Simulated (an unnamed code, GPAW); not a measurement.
MgTe (P6_3mc):

```cif
data_structure
_symmetry_space_group_name_H-M 'P 1'
_symmetry_Int_Tables_number 1
_cell_length_a 4.5200
_cell_length_b 4.5200
_cell_length_c 7.3300
_cell_angle_alpha 90.000
_cell_angle_beta 90.000
_cell_angle_gamma 120.000
_cell_volume 129.69
loop_
_atom_site_label
_atom_site_type_symbol
_atom_site_fract_x
_atom_site_fract_y
_atom_site_fract_z
_atom_site_occupancy
Te1 Te 0.66667 0.33333 0.88500 1
Te2 Te 0.33333 0.66667 0.38500 1
Mg1 Mg 0.66667 0.33333 0.50000 1
Mg2 Mg 0.33333 0.66667 0.00000 1
```

How large are the leading components of χ(2) far below the gap, by density functional theory with LDA and PBE, without spin-orbit coupling?

By program:

```json
{"component": "xxz", "GPAW, LDA, without local fields, mesh 6×6×4 (pm/V)": "11.5", "unnamed code, PBE, with local fields (pm/V)": "12.5"}
{"component": "yyz", "GPAW, LDA, without local fields, mesh 6×6×4 (pm/V)": "-", "unnamed code, PBE, with local fields (pm/V)": "12.5"}
{"component": "zxx", "GPAW, LDA, without local fields, mesh 6×6×4 (pm/V)": "17.3", "unnamed code, PBE, with local fields (pm/V)": "-"}
{"component": "zzz", "GPAW, LDA, without local fields, mesh 6×6×4 (pm/V)": "26.7", "unnamed code, PBE, with local fields (pm/V)": "24.1"}
```

Sizes are given without sign; a dash marks a component that a run didn't give. The space group P6_3mc has no centre of inversion. Far below the gap xxz and zxx should agree (Kleinman symmetry); where they don't, the sum isn't converged. The columns differ in physics, since local fields as a rule lower χ(2), and sums over mesh points converge slowly, so differences of tens of per cent are common.

Wall times in the study that this comes from, which may hold more runs than are used here (MgTe, 4 atoms), on shared hosts:

| program | run | level | k-mesh | cutoff | hardware | wall time |
| --- | --- | --- | --- | --- | --- | --- |
| unnamed code | SCF and bands | PBE | 6×6×3 | 420 eV | 4 threads of AMD EPYC 7R13 (Zen 3) | 3.4 s |
| unnamed code | dielectric response | PBE | 6×6×3 | 420 eV | 4 threads of AMD EPYC 7R13 (Zen 3) | 5.1 min |

Each time is that of one step. Some steps read the files of earlier runs, which need not all be listed here.

[Logs are printed without paths, hosts, clocks, repeated set-up lines and the standing remarks that a program may print on its own settings, such as how far it seeks lower states.]
